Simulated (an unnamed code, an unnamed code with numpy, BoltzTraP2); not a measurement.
# NaHF2: Seebeck coefficient, 300 K against p-type doping, fitted and tested on a withheld row

System: NaHF2, 1 Na, 1 H and 2 F in the cell, space group C2. Cell as run: a = 3.757, b = 3.757, c = 3.140 Å, angles 96.9, 96.9, 97.4°, 4 atoms. From the study “Band extrema and thermoelectric coefficients of NaHF2”.

Method: DFT PBEsol+D3(BJ), scalar-relativistic, plane waves, PAW (unnamed code). Settings shared by all rows: cutoff 420 eV. Semilocal functionals usually give gaps that are too small, and light masses that are too light along with them.

Boltzmann transport in rigid bands with a constant relaxation time, without phonon drag. Mean of the diagonal.

The table, with one value held back:

```csv
p-type doping (cm⁻³),"Seebeck coefficient, 300 K (μV/K)"
1.000e17,930.1
1.000e18,731.7
3.000e18,?
1.000e19,533.5
3.000e19,439.1
1.000e20,336.6
3.000e20,245.1
1.000e21,150.9
```

**Question.** Fit the rows given and predict the Seebeck coefficient, 300 K at p-type doping = 3.000e18 cm⁻³.

**Law.** For a non-degenerate semiconductor the Seebeck coefficient moves by (k/e) ln 10 = 198 μV/K for each decade of carriers, a straight line in log10 n. Only rows with |S| over 200 μV/K (a picked bound, near the onset of degeneracy) and past any maximum of |S| are used. In symbols, S = c0 + c1 log10 n, with Seebeck coefficient, 300 K in μV/K.

**Fit.** Least squares on 6 rows: the means are 18.9923 for log10 n and 536.017 for the value; the sums about the means are Sxx = 8.40871 and Sxy = -1659.18. So c1 = Sxy/Sxx = -197.317 and c0 = 536.017 − c1 × 18.9923 = 4283.53.

| p-type doping (cm⁻³) | log10 n | computed | fit | computed − fit |
| --- | --- | --- | --- | --- |
| 1.000e17 | 17 | 930.1 | 929.14 | 0.96 |
| 1.000e18 | 18 | 731.7 | 731.82 | -0.12 |
| 1.000e19 | 19 | 533.5 | 534.51 | -1.01 |
| 3.000e19 | 19.477 | 439.1 | 440.39 | -1.29 |
| 1.000e20 | 20 | 336.6 | 337.19 | -0.59 |
| 3.000e20 | 20.477 | 245.1 | 243.07 | 2.03 |

The slope is -197 μV/K a decade, 99 % of the non-degenerate 198.

**Prediction.** At p-type doping = 3.000e18 cm⁻³, log10 n = 18.477, so the law predicts 637.70 μV/K. The computed value is 637.1 μV/K, 0.60 below the prediction (0.1 % of it). The row lies between fitted rows, so this is an interpolation. The miss is smaller than the rms residual of the fit, 1.16.

Wall times in the study that this comes from, which may hold more runs than are used here (unnamed code, PBEsol+D3(BJ), NaHF2, 4 atoms, cutoff 420 eV), all on 2 threads of Arm Neoverse V1, shared host:

| run | k-mesh | dense mesh | runs | wall time |
| --- | --- | --- | --- | --- |
| SCF | 6×6×6 | – | 1 | 2.6 s |
| cell relaxation | 6×6×8 | – | 2 | 7.6 to 43 s each |
| SCF | 6×6×8 | – | 2 | 6.3 to 8.6 s each |
| SCF, dense-mesh levels and bands, from a saved state | 6×6×8 | 10×10×12 | 1 | 16 s |
| SCF and states at listed k-points, from a saved state | 6×6×8 | – | 1 | 7.2 s |

[Launcher and loader lines and one remark on files are left out of these logs.]

[Logs are printed without paths, hosts, clocks, repeated set-up lines and the standing remarks that a program may print on its own settings, such as how far it seeks lower states.]

[Hosts, paths, dates, database ids (printed as entryN), source tags and the programs' standing remarks are cut or masked in the printed files.]
